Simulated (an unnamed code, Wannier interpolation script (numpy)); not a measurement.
# Strain and the Hall conductivities of CdAu, part 2 of 2

How sensitive is the Hall response of CdAu to the lattice?

unnamed code; PBE, plane waves, spinors with spin–orbit coupling; Wannier interpolation.

So far. Step 5 (SCF on spinors, the unnamed code): The run, held to time reversal, converged; its Fermi energy lies at 20.27 eV on this program's zero. Step 8 (Self-consistent run, the unnamed code): The run, held to time reversal, converged; its Fermi energy lies at 17.21 eV on this program's zero.

### 9. Overlaps and projections

Level of this step: PBE plane-wave DFT on spinors with spin-orbit coupling, PAW potentials; Wannier functions (unnamed code).

The Wannier step is made anew for this run.

Trial orbitals: Cd 5s, Cd 5p, Cd 4d, Au 6s, Au 6p and Au 5d (36 spinor functions). The windows are counted from the Fermi energy of the run before: outer to 34.5 eV above it, frozen to 3.0 eV.

The input, input.yaml:

```yaml
crystal:
  lattice:
    - [3.38511457, 0.0, 0.0]
    - [0.0, 3.38511457, 0.0]
    - [0.0, 0.0, 3.38511457]
  atoms:
    - { symbol: Cd, position: [0.5, 0.5, 0.5] }
    - { symbol: Au, position: [0.0, 0.0, 0.0] }
kpoints:
  mp_grid: { grid: [6, 6, 6] }
scf:
  occupations: { method: fermi_dirac, width: 0.05 }
  n_extra_bands: 15
  max_iter: 120
hamiltonian:
  xc: pbe
magnetization:
  noncollinear: true
  spin_orbit: true
checkpoint:
  read: ck
output:
  wannier:
    kmesh: [4, 4, 4]
    projections:
      - { species: Cd, l: s, shell: 5 }
      - { species: Cd, l: p, shell: 5 }
      - { species: Cd, l: d, shell: 4 }
      - { species: Au, l: s, shell: 6 }
      - { species: Au, l: p, shell: 6 }
      - { species: Au, l: d, shell: 5 }
    seedname: w
    disentanglement: { window: [7.49, 51.68], frozen_window: [7.49, 20.21] }
```

Started as:

```sh
dft run input.yaml --threads 2 --pin off --max-ram 5120MiB --backend cpu --events-out ev --progress --plain --runs-dir out
```

Numbers of over 12 decimals in the logs are rounded to 6 here.

The log of the run:

```text
[...]
Crystal: 2 atoms, lattice volume = 38.790 Å³
Basis set: ecut = 420 eV, 739 PW (Γ)
Bands: 54, of which v1, the nominal top of the filled ones, is band 39 counted from 1 (38 counted from 0)
Symmetry: 48 space group operations + 48 with time reversal
[...]
k-points: 20 of 216
Projection manifold: j_resolved (fully-relativistic pseudo-atomic orbitals)
[...]
k-point 0: bands = [... 35 lower, 13.6082, 14.2303, 14.2303, 20.9354, 20.9354, 22.2890, 22.2890, 22.2890, ... 11 higher]
  k-point 1: bands = [... 35 lower, 13.5039, 14.0498, 14.0498, 19.2133, 19.2133, 22.2041, 22.2041, 23.0996, ... 11 higher]
  k-point 2: bands = [... 35 lower, 13.2414, 13.8106, 13.8106, 16.1389, 16.1389, 24.1599, 24.1599, 25.1866, ... 11 higher]
  k-point 19: bands = [... 35 lower, 14.1350, 18.9103, 18.9103, 19.2545, 19.2545, 20.0518, 20.0518, 21.3986, ... 11 higher]
[key lines of the parts left out:]
SCF converged after 3 iterations
Magnetization: |M| = 0.0000 μB,  M = (+0.0000, +0.0000, +0.0000) μB
Free energy (F): -21444.246423 eV
Fermi energy:    17.214138 eV
```

The job ended after 28 s (2 threads of Arm Neoverse V1, shared host; peak memory 0.65 GiB; 53 s of CPU time).

The run warns that some states missed the solver's threshold; the test on the path below shows whether that reached the model.

The run wrote the overlaps, projections and energies for the next step.

### 10. Berry-phase sums

The script again builds its own model from the overlaps and sums it.

The input, berry.in:

```
seed = w
model = projections
fermi_energy = 17.21416
temperature = 100
threads = 2
electrons = 23
meshes = 20 20 20  40 40 40  60 60 60
reduce_mesh = true
outer_window = 7.49 51.16
frozen_window = 7.49 20.21
subspace_iterations = 15
spread_steps = 150
start = atomic
l_leaves_out = 2 5  # p shells of the metals
broadening = 0.1
bands_file = bands.tsv
path = 0 0 0  0 0.5 0  0.5 0.5 0  0 0 0  0.5 0.5 0.5  0 0.5 0
check_window = 1.5
```

Started as:

```sh
python berry.py berry.in
```

The log of the run:

```text
Wannier interpolation of Berry-phase quantities

 bands 92, functions 36, k-points 64 (4 4 4), neighbours 6
 states in the outer window: 66 to 74; frozen: 22 to 28
 subspace: Omega_I = 26.6629 A^2 after 15 iterations; least singular value of the projections 1.27e-01; spread descent 41 steps; share on the trial orbitals 0.9905
 total spread 43.2826 A^2
   n      centre (A)                     spread (A^2)
   1    1.6926    1.6926    1.6926     1.6981
   2    1.6926    1.6926    1.6926     1.6981
   3    1.6926    1.6926    1.6926     1.8619
   4    1.6926    1.6926    1.6926     1.8619
   5    1.6926    1.6926    1.6926     1.8620
   6    1.6926    1.6926    1.6926     1.8620
[...]
sums are averaged over 96 operations of the point group (48 with time reversal)
 Fermi level of the model for 23 electrons at 100 K: 17.1014 eV (-113 meV from the typed one)

 bands on the path within 1.5 eV of the Fermi level: miss against the run's own, r.m.s. 103.3 meV, largest 258 meV (146 levels)
 model ready after 10 s

 anomalous Hall conductivity at the Fermi level (S/cm)
   mesh            T = 0: yz          zx          xy    |  T: yz          zx          xy       seconds   points summed
   20   20   20          0.0         0.0         0.0  |         0.0         0.0         0.0      11.5      8000
   40   40   40          0.0         0.0         0.0  |         0.0         0.0         0.0       5.1      3584
   60   60   60          0.0         0.0         0.0  |         0.0         0.0         0.0      10.7      7680
 mesh 20 20 20: spin Hall z:xy x:yz y:zx     249.3     249.3     249.3; orbital     223.3     223.3     223.3; Nernst   0.000   0.000   0.000
 mesh 40 40 40: spin Hall z:xy x:yz y:zx     238.5     238.5     238.5; orbital     223.8     223.8     223.8; Nernst   0.000   0.000   0.000
 mesh 60 60 60: spin Hall z:xy x:yz y:zx     244.7     244.7     244.7; orbital     223.6     223.6     223.6; Nernst   0.000   0.000   0.000
 largest part removed by the averaging on the shifted mesh 20 20 20 (noise of model and mesh): ahc 0, shc 14, ohc 3

 at the Fermi level, T = 100 K: states below 23.005, density of states 0.496 /eV a cell
[...]
plasma energies xx yy zz (eV):    8.022    8.022    8.022
[...]
spin Hall conductivity ((hbar/e) S/cm); rows current, columns field
   x         0.0        0.0        0.0
             0.0        0.0      244.7
             0.0     -244.7        0.0
   y         0.0        0.0     -244.7
             0.0        0.0        0.0
           244.7        0.0        0.0
   z         0.0      244.7        0.0
          -244.7        0.0        0.0
             0.0        0.0        0.0
 orbital (atom-centred) Hall conductivity ((hbar/e) S/cm); rows current, columns field
   x         0.0        0.0        0.0
             0.0        0.0      223.6
             0.0     -223.6        0.0
   y         0.0        0.0     -223.6
             0.0        0.0        0.0
           223.6        0.0        0.0
   z         0.0      223.6        0.0
          -223.6        0.0        0.0
             0.0        0.0        0.0
[...]
done after 37 s
```

Wall time 38 s (2 threads); peak memory 0.33 GiB.

The model misses the run's bands near the Fermi energy by more than 50 meV r.m.s. or 400 meV, so its sums are not taken as properties.

Read from the output:

```yaml
least_singular_value_of_the_projections: 0.1269
miss_along_the_path_near_the_fermi_energy_r_m_s: 0.1033 eV
miss_along_the_path_near_the_fermi_energy_largest: 0.2580 eV
```

### 11. Outcome

* comparison: none obtained

**Reading.** Fewer than two runs gave values that stand (unstrained: the model missed its limits, volume strain -0.060: the model missed its limits and volume strain +0.060: the model missed its limits), so the series gives no comparison.

[Logs and program files are shortened in this print: banners, set-up blocks, solver, clock and traceback lines can be left out without a mark of their own.]

[Logs are printed without paths, hosts, clocks, repeated set-up lines and the standing remarks that a program may print on its own settings, such as how far it seeks lower states.]

[Hosts, paths, dates, database ids (printed as entryN), source tags and the programs' standing remarks are cut or masked in the printed files.]

[Where a cell is said to come from a database of computed structures, the database is the Materials Project.]

[Lattice constants of own cells that a recipe calls measured were typed without a cited source.]
